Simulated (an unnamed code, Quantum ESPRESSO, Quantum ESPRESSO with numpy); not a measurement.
# KBr: band edges in two programs, part 3 of 4

Aim: do two plane-wave programs agree on the gap, masses and deformation potentials of KBr?

Quantum ESPRESSO 7.5 and the unnamed code; DFT LDA, scalar-relativistic, plane waves, GBRV ultrasoft pseudopotentials (the session's first sound run).

So far, gap on the ground-state mesh (eV): step 2 (ground state, Quantum ESPRESSO) 4.36.

**5. Transport from the interpolated bands, Quantum ESPRESSO**

The bands are interpolated by star functions and summed on a fine mesh. With rigid bands and one relaxation time τ, the Seebeck coefficient is free of τ and the conductivities scale with it.

This step: DFT LDA, scalar-relativistic, plane waves, GBRV ultrasoft pseudopotentials (Quantum ESPRESSO with numpy post-processing).

Numbers from this step:

```
hole density-of-states mass at 300 K     : 4.46 m_e, all valleys
electron density-of-states mass at 300 K : 0.345 m_e, all valleys; rough where light
gap used                                 : 4.363 eV
```

Mean of the diagonal. Table of Seebeck coefficient by n-type doping:

```
n-type doping (cm^-3)  300 K (μV/K)  600 K (μV/K)  900 K (μV/K)
               1.0e17          -554          -646          -699
               1.0e18          -357          -448          -501
               3.0e18          -266          -354          -407
               1.0e19          -172          -254          -306
               3.0e19          -101          -169          -217
               1.0e20         -48.9         -93.4          -130
               3.0e20         -24.8         -49.3         -73.1
               1.0e21         -11.9         -25.3             -
```

Mean of the diagonal. The Seebeck coefficient by p-type doping:

```
p-type doping (cm^-3)  300 K (μV/K)  600 K (μV/K)  900 K (μV/K)
               1.0e17           884           982          1045
               1.0e18           686           784           846
               3.0e18           591           689           752
               1.0e19           488           586           648
               3.0e19           394           491           553
               1.0e20           292           388           450
               3.0e20           204           297           357
               1.0e21           121           202           258
```

Settings: bands on 18×18×18 points, 1247 star functions (5 a point), sums on 108×108×108; no shift of the gap.

**6. Deformation potentials, Quantum ESPRESSO**

Levels of different cells share no zero. Differences between bands need none; single edges are taken against the potential at the nuclei and a deep semicore band.

This step gave:

- bulk modulus: 21.4 GPa
- conduction volume potential: -1.353 eV, from the deepest semicore band
- valence volume potential: 1.673 eV, from the deepest semicore band
- C11: 53.8 GPa
- C12: 4.7 GPa
- C44: 4.9 GPa
- shear deformation potential b: -0.376 eV (Bir-Pikus, valence band at Γ)
- shear deformation potential d: -1.418 eV (Bir-Pikus, valence band at Γ)
- effective acoustic potentials: 1.35, 2.49 eV, electrons and holes, as the scattering model takes them: the volume part, with a shear part where a uniaxial potential or b and d were obtained; below cubic symmetry the r.m.s. over the strain directions that were run, each counted once
- volume deformation potential of the gap: -3.027 eV, dE_gap/dlnV
- pressure coefficient of the gap: 141.1 meV/GPa

Central differences at +-0.01; hydro per unit volume strain; trig: xy = yz = xz; mean over a degenerate set; potential at the nuclei: smooth potential under a Gaussian of 0.2 Å, mean over atoms; neither reference gives absolute potentials. Deformation, by row:

```
strain        band  point  kx (Å⁻¹)  ky (Å⁻¹)  kz (Å⁻¹)  dE/d(strain), from the electrostatic potential at the nuclei (eV)  the same from the deepest semicore band (eV)  lowest branch less the mean (eV)  highest branch less the mean (eV)
 hydro  conduction      Γ         0         0         0                                                             -2.163                                        -1.353                                 -                                  -
 hydro     valence      Γ         0         0         0                                                              0.864                                         1.673                                 0                                  0
    zz  conduction      Γ         0         0         0                                                             -2.155                                        -1.349                                 -                                  -
    zz     valence      Γ         0         0         0                                                              0.865                                         1.671                            -0.752                              0.376
  trig  conduction      Γ         0         0         0                                                              -0.02                                        -0.017                                 -                                  -
  trig     valence      Γ         0         0         0                                                              0.007                                          0.01                            -4.913                              2.457
```

One per cent more volume, by uniform scaling, moves the gap of 4.36 eV by -30 meV.

**7. Zone-centre phonons and dielectric response, Quantum ESPRESSO**

Polar scattering is set by the two dielectric constants and the longitudinal optical modes, which linear response at the zone centre gives.

This step: DFT LDA, scalar-relativistic, plane waves, GBRV ultrasoft pseudopotentials (Quantum ESPRESSO 7.5).

The input, ph.in:

```
phonons
&INPUTPH
  prefix = 'x'
  outdir = './tmp'
  fildyn = 'g.dyn'
  tr2_ph = 1.0d-16
  epsil  = .true.
/
0.000000000 0.000000000 0.000000000
```

The input, scf.in:

```
&CONTROL
  calculation = 'scf'
  prefix      = 'x'
  outdir      = './tmp'
  pseudo_dir  = './pseudo'
  tprnfor     = .true.
  tstress     = .true.
/
&SYSTEM
  ibrav       = 0
  nat         = 2
  ntyp        = 2
  ecutwfc     = 40.0
  ecutrho     = 240.0
  occupations = 'fixed'
  nbnd        = 10
/
&ELECTRONS
  conv_thr         = 1.0d-12
  mixing_beta      = 0.7
  electron_maxstep = 100
/
ATOMIC_SPECIES
 K      39.0983  K.upf
 Br     79.9040  Br.upf
CELL_PARAMETERS angstrom
     0.000000000    3.169916673    3.169916673
     3.169916673    0.000000000    3.169916673
     3.169916673    3.169916673    0.000000000
ATOMIC_POSITIONS crystal
 K      0.000000000   0.000000000   0.000000000
 Br     0.500000000   0.500000000   0.500000000
K_POINTS automatic
 6 6 6 0 0 0
```

Command:

```bash
> OMP_NUM_THREADS=1 mpirun -n 4 ph.x -nk 4 -in ph.in > ph.out
```

The log of the run:

```text
[banner, memory and clock lines left out]
Program PHONON v.7.5

     ./tmp/x.save/

     IMPORTANT: XC functional enforced from input :
     Exchange-correlation= PZ
                           (   1   1   0   0   0   0   0)
     Any further DFT definition will be discarded
     Please, verify this is what you really want

     G-vector sticks info

     Check: negative core charge=   -0.000001
     Reading collected, re-writing distributed wavefunctions in ./tmp/

     Number and degeneracy of irreps per q-point
       N         xq(1)         xq(2)         xq(3)   N irreps
       1   0.000000000   0.000000000   0.000000000       2
        3   3

     Calculation of q =    0.0000000   0.0000000   0.0000000

     phonons

     bravais-lattice index     =            0
     lattice parameter (alat)  =       8.4715  a.u.
     unit-cell volume          =     429.9027 (a.u.)^3
     number of atoms/cell      =            2
     number of atomic types    =            2
     kinetic-energy cut-off    =      40.0000  Ry
     charge density cut-off    =     240.0000  Ry
     convergence threshold     =      1.0E-16
     beta                      =       0.7000
     number of iterations used =            4
     Exchange-correlation= PZ
                           (   1   1   0   0   0   0   0)

     celldm(1)=    8.47153  celldm(2)=    0.00000  celldm(3)=    0.00000
     celldm(4)=    0.00000  celldm(5)=    0.00000  celldm(6)=    0.00000

     crystal axes: (cart. coord. in units of alat)
               a(1) = (  0.0000  0.7071  0.7071 )
               a(2) = (  0.7071  0.0000  0.7071 )
               a(3) = (  0.7071  0.7071  0.0000 )

     reciprocal axes: (cart. coord. in units 2 pi/alat)
               b(1) = ( -0.7071  0.7071  0.7071 )
               b(2) = (  0.7071 -0.7071  0.7071 )
               b(3) = (  0.7071  0.7071 -0.7071 )

     Atoms inside the unit cell:

     Cartesian axes

     site n.  atom      mass           positions (alat units)
        1  K      39.0983   tau(    1) = (    0.00000    0.00000    0.00000  )
        2  Br     79.9040   tau(    2) = (    0.70711    0.70711    0.70711  )

     Computing dynamical matrix for
                    q = (   0.0000000   0.0000000   0.0000000 )

     49 Sym.Ops. (with q -> -q+G )

     G cutoff =  436.2897  (  26933 G-vectors)     FFT grid: ( 45, 45, 45)
     G cutoff =  290.8598  (  14649 G-vectors)  smooth grid: ( 36, 36, 36)
     number of k points=    16
                       cart. coord. in units 2pi/alat
        k(    1) = (   0.0000000   0.0000000   0.0000000), wk =   0.0092593
        k(    2) = (   0.1178511   0.1178511  -0.1178511), wk =   0.0740741
        k(    3) = (   0.2357023   0.2357023  -0.2357023), wk =   0.0740741
        k(    4) = (  -0.3535534  -0.3535534   0.3535534), wk =   0.0370370
        k(    5) = (   0.2357023   0.0000000  -0.0000000), wk =   0.0555556
        k(    6) = (   0.3535534   0.1178511  -0.1178511), wk =   0.2222222
        k(    7) = (  -0.2357023  -0.4714045   0.4714045), wk =   0.2222222
        k(    8) = (  -0.1178511  -0.3535534   0.3535534), wk =   0.2222222
        k(    9) = (   0.0000000  -0.2357023   0.2357023), wk =   0.1111111
        k(   10) = (   0.4714045   0.0000000  -0.0000000), wk =   0.0555556
        k(   11) = (  -0.1178511  -0.5892557   0.5892557), wk =   0.2222222
        k(   12) = (  -0.0000000  -0.4714045   0.4714045), wk =   0.1111111
        k(   13) = (  -0.7071068   0.0000000   0.0000000), wk =   0.0277778
        k(   14) = (  -0.2357023  -0.4714045   0.7071068), wk =   0.2222222
        k(   15) = (  -0.1178511  -0.3535534   0.5892557), wk =   0.2222222
        k(   16) = (  -0.7071068   0.2357023   0.0000000), wk =   0.1111111

     PseudoPot. # 1 for K  read from file:
     ./pseudo/K.upf
     Pseudo is Ultrasoft + core correction, Zval =  9.0
     Using radial grid of  841 points,  6 beta functions with:
                l(1) =   0
                l(2) =   0
                l(3) =   1
                l(4) =   1
                l(5) =   2
                l(6) =   2
     Q(r) pseudized with  6 coefficients,  rinner =    1.500   1.500   1.500
                                                       1.500   1.500

     PseudoPot. # 2 for Br read from file:
     ./pseudo/Br.upf
     Pseudo is Ultrasoft + core correction, Zval =  7.0
     Using radial grid of  879 points,  6 beta functions with:
                l(1) =   0
                l(2) =   0
                l(3) =   1
                l(4) =   1
                l(5) =   2
                l(6) =   2
     Q(r) pseudized with  8 coefficients,  rinner =    1.100   1.100   1.100
                                                       1.100   1.100

     Mode symmetry, O_h (m-3m)  point group:

     Electric field:
     Dielectric constant
     Born effective charges as d Force / d E

     Atomic displacements:
     There are    2 irreducible representations

     Representation     1      3 modes -  To be done

     Representation     2      3 modes -  To be done

     Alpha used in Ewald sum =   2.4000

     Electric Fields Calculation

      thresh= 1.000E-02 alpha_mix =  0.700 |ddv_scf|^2 =  1.119E-07

      thresh= 3.345E-05 alpha_mix =  0.700 |ddv_scf|^2 =  8.537E-09

      thresh= 9.239E-06 alpha_mix =  0.700 |ddv_scf|^2 =  6.335E-11

      thresh= 7.959E-07 alpha_mix =  0.700 |ddv_scf|^2 =  5.268E-12

      thresh= 2.295E-07 alpha_mix =  0.700 |ddv_scf|^2 =  1.123E-13

      thresh= 3.351E-08 alpha_mix =  0.700 |ddv_scf|^2 =  2.601E-16

      thresh= 1.613E-09 alpha_mix =  0.700 |ddv_scf|^2 =  9.767E-18

     End of electric fields calculation

          Dielectric constant in cartesian axis

          (       2.778854963      -0.000000000       0.000000000 )
          (      -0.000000000       2.778854963      -0.000000000 )
          (      -0.000000000       0.000000000       2.778854963 )

          Effective charges (d Force / dE) in cartesian axis without acoustic sum rule applied (asr)

           atom    1  K     Mean Z*:        1.08576
      Ex  (        1.08576        0.00000        0.00000 )
      Ey  (        0.00000        1.08576        0.00000 )
      Ez  (        0.00000        0.00000        1.08576 )
           atom    2  Br    Mean Z*:       -1.09802
      Ex  (       -1.09802        0.00000        0.00000 )
      Ey  (        0.00000       -1.09802        0.00000 )
      Ez  (        0.00000        0.00000       -1.09802 )

          Effective charges Sum: Mean:       -0.01226
             -0.01226        0.00000        0.00000
              0.00000       -0.01226        0.00000
              0.00000        0.00000       -0.01226

          Effective charges (d Force / dE) in cartesian axis with asr applied:
           atom    1  K     Mean Z*:        1.09189
      E*x (        1.09189        0.00000       -0.00000 )
      E*y (       -0.00000        1.09189        0.00000 )
      E*z (        0.00000        0.00000        1.09189 )
           atom    2  Br    Mean Z*:       -1.09189
      E*x (       -1.09189       -0.00000        0.00000 )
      E*y (        0.00000       -1.09189       -0.00000 )
      E*z (       -0.00000       -0.00000       -1.09189 )

     Representation #   1 modes #   1   2   3

     Self-consistent Calculation

      thresh= 1.000E-02 alpha_mix =  0.700 |ddv_scf|^2 =  1.188E-07

      thresh= 3.447E-05 alpha_mix =  0.700 |ddv_scf|^2 =  1.113E-08

      thresh= 1.055E-05 alpha_mix =  0.700 |ddv_scf|^2 =  2.767E-10

      thresh= 1.664E-06 alpha_mix =  0.700 |ddv_scf|^2 =  1.113E-11

      thresh= 3.337E-07 alpha_mix =  0.700 |ddv_scf|^2 =  2.477E-13

      thresh= 4.977E-08 alpha_mix =  0.700 |ddv_scf|^2 =  6.103E-16

      thresh= 2.470E-09 alpha_mix =  0.700 |ddv_scf|^2 =  3.355E-17

     End of self-consistent calculation

     Convergence has been achieved

     Representation #   2 modes #   4   5   6

     Self-consistent Calculation

      thresh= 1.000E-02 alpha_mix =  0.700 |ddv_scf|^2 =  5.470E-07

      thresh= 7.396E-05 alpha_mix =  0.700 |ddv_scf|^2 =  8.468E-08

      thresh= 2.910E-05 alpha_mix =  0.700 |ddv_scf|^2 =  2.210E-10

      thresh= 1.487E-06 alpha_mix =  0.700 |ddv_scf|^2 =  1.271E-11

      thresh= 3.565E-07 alpha_mix =  0.700 |ddv_scf|^2 =  1.611E-14

      thresh= 1.269E-08 alpha_mix =  0.700 |ddv_scf|^2 =  1.863E-16

      thresh= 1.365E-09 alpha_mix =  0.700 |ddv_scf|^2 =  5.606E-18

     End of self-consistent calculation

     Convergence has been achieved

     Number of q in the star =    1
     List of q in the star:
          1   0.000000000   0.000000000   0.000000000

          Dielectric constant in cartesian axis

          (       2.778854963      -0.000000000       0.000000000 )
          (      -0.000000000       2.778854963      -0.000000000 )
          (      -0.000000000       0.000000000       2.778854963 )

          Effective charges (d Force / dE) in cartesian axis without acoustic sum rule applied (asr)

           atom    1  K     Mean Z*:        1.08576
      Ex  (        1.08576        0.00000        0.00000 )
      Ey  (        0.00000        1.08576        0.00000 )
      Ez  (        0.00000        0.00000        1.08576 )
           atom    2  Br    Mean Z*:       -1.09802
      Ex  (       -1.09802        0.00000        0.00000 )
      Ey  (        0.00000       -1.09802        0.00000 )
      Ez  (        0.00000        0.00000       -1.09802 )

          Effective charges Sum: Mean:       -0.01226
             -0.01226        0.00000        0.00000
              0.00000       -0.01226        0.00000
              0.00000        0.00000       -0.01226

          Effective charges (d Force / dE) in cartesian axis with asr applied:
           atom    1  K     Mean Z*:        1.09189
      E*x (        1.09189        0.00000       -0.00000 )
      E*y (       -0.00000        1.09189        0.00000 )
      E*z (        0.00000        0.00000        1.09189 )
           atom    2  Br    Mean Z*:       -1.09189
      E*x (       -1.09189       -0.00000        0.00000 )
      E*y (        0.00000       -1.09189       -0.00000 )
      E*z (       -0.00000       -0.00000       -1.09189 )

     Diagonalizing the dynamical matrix

     q = (    0.000000000   0.000000000   0.000000000 )

 **************************************************************************
     freq (    1) =      -0.093833 [THz] =      -3.129921 [cm-1]
     freq (    2) =      -0.093833 [THz] =      -3.129921 [cm-1]
     freq (    3) =      -0.093833 [THz] =      -3.129921 [cm-1]
     freq (    4) =       4.030960 [THz] =     134.458338 [cm-1]
     freq (    5) =       4.030960 [THz] =     134.458338 [cm-1]
     freq (    6) =       4.030960 [THz] =     134.458338 [cm-1]
 **************************************************************************

     Mode symmetry, O_h (m-3m)  point group:

     freq (   1-   3) =         -3.1  [cm-1]   --> T_1u G_15  G_4- I
     freq (   4-   6) =        134.5  [cm-1]   --> T_1u G_15  G_4- I
```

Numbers from this step:

```
Γ frequencies : -3.13, -3.13, -3.13, 134.5, 134.5, 134.5 cm⁻¹ (negative: imaginary), no sum rule, no LO-TO term
Γ symmetry    : T_1u G_15 G_4- I, T_1u G_15 G_4- I, T_1u G_15 G_4- I, T_1u G_15 G_4- I, T_1u G_15 G_4- I, T_1u G_15 G_4- I
```

ε∞:

```
2.78 0.00 0.00
0.00 2.78 0.00
0.00 0.00 2.78
```

Born charge (rows field, columns displacement), before the sum rule (e), principal values of the symmetric part by kind of site:

```
atom  atoms with these values    low  middle   high   mean
  K1                        1   1.09    1.09   1.09   1.09
 Br2                        1  -1.10   -1.10  -1.10  -1.10
```

In full for K1:

```
1.09 0.00 0.00
0.00 1.09 0.00
0.00 0.00 1.09
```

Normalised displacements of the dynamical-matrix file; no sum rule. The modes at Γ (shares of kinetic energy by element, %):

```
mode  frequency (cm⁻¹)          symmetry  K %  Br %
   1              -3.1  T_1u G_15 G_4- I   33    67
   2              -3.1  T_1u G_15 G_4- I   33    67
   3              -3.1  T_1u G_15 G_4- I   33    67
   4             134.5  T_1u G_15 G_4- I   67    33
   5             134.5  T_1u G_15 G_4- I   67    33
   6             134.5  T_1u G_15 G_4- I   67    33
```

Displacements in mode 5 (134.5 cm⁻¹), the largest set to 1:
```
K1   0.38  1.00  0.25
Br2 -0.19 -0.49 -0.12
```

The ε∞ is isotropic, 2.78. Mean Born charge (rows field, columns displacement), before the sum rule: K1 1.09, Br2 -1.10 e.

**8. Modes, infrared intensities and the static constant, Quantum ESPRESSO**

The dynamical matrix is diagonalised with the sum rule, and the modes' dipoles give the ionic part of the static constant.

The input, dynmat.in:

```
&INPUT
  fildyn = 'g.dyn'
  asr    = 'simple'
  fileig = 'dynmat.eig'
  lperm  = .true.
/
```

Command:

```bash
> dynmat.x -in dynmat.in > dynmat.out
```

The log of the run:

```text
[banner, memory and clock lines left out]
Program DYNMAT v.7.5

     Reading Dynamical Matrix from file g.dyn
     ...Force constants read
     ...epsilon and Z* read
     A direction for q was not specified:TO-LO splitting will be absent

     Polarizability (A^3 units)
     multiply by 0.627765 for Clausius-Mossotti correction
         9.017875   -0.000000   -0.000000
        -0.000000    9.017875    0.000000
         0.000000   -0.000000    9.017875

     IR activities are in (D/A)^2/amu units

# mode   [cm-1]    [THz]      IR
    1     -0.00   -0.0000    0.0000
    2      0.00    0.0000    0.0000
    3      0.00    0.0000    0.0000
    4    134.51    4.0326    1.0477
    5    134.51    4.0326    1.0477
    6    134.51    4.0326    1.0477

Electronic dielectric permittivity tensor (relative, adimensional)
         2.778855   -0.000000   -0.000000
        -0.000000    2.778855    0.000000
         0.000000   -0.000000    2.778855

 ... with zone-center polar mode contributions
         4.717533   -0.000000   -0.000000
        -0.000000    4.717533   -0.000000
        -0.000000   -0.000000    4.717533
```

This step gave:

```yaml
frequencies: 0, 0, 0, 134.5, 134.5, 134.5 cm⁻¹
```

Unit eigenvectors of the mass-weighted matrix after the sum rule; no LO-TO term. The modes at Γ (shares of kinetic energy by element, %):

```
mode  frequency (cm⁻¹)          symmetry  K %  Br %
   1               0.0  T_1u G_15 G_4- I   33    67
   2               0.0  T_1u G_15 G_4- I   33    67
   3               0.0  T_1u G_15 G_4- I   33    67
   4             134.5  T_1u G_15 G_4- I   67    33
   5             134.5  T_1u G_15 G_4- I   67    33
   6             134.5  T_1u G_15 G_4- I   67    33
```

Each mode apart, no LO-TO term. Infrared lines, with heights relative to the strongest:

```
position (cm⁻¹)  lines merged             label  IR intensity, relative
            135             3  T_1u G_15 G_4- I                     100
```

ε₀ (ions relaxed, fixed cell):

```
4.72 0.00 0.00
0.00 4.72 0.00
0.00 0.00 4.72
```

The highest mode in this list at Γ, 134.5 cm⁻¹, has its largest share on K (67 % of the kinetic energy). The infrared spectrum is led by the line at 135 cm⁻¹ (T_1u G_15 G_4- I).

[end of part 3 of 4]

[Launcher and loader lines and one remark on files are left out of these logs.]

[Logs are printed without paths, hosts, clocks, repeated set-up lines and the standing remarks that a program may print on its own settings, such as how far it seeks lower states.]

[Hosts, paths, dates, database ids (printed as entryN), source tags and the programs' standing remarks are cut or masked in the printed files.]
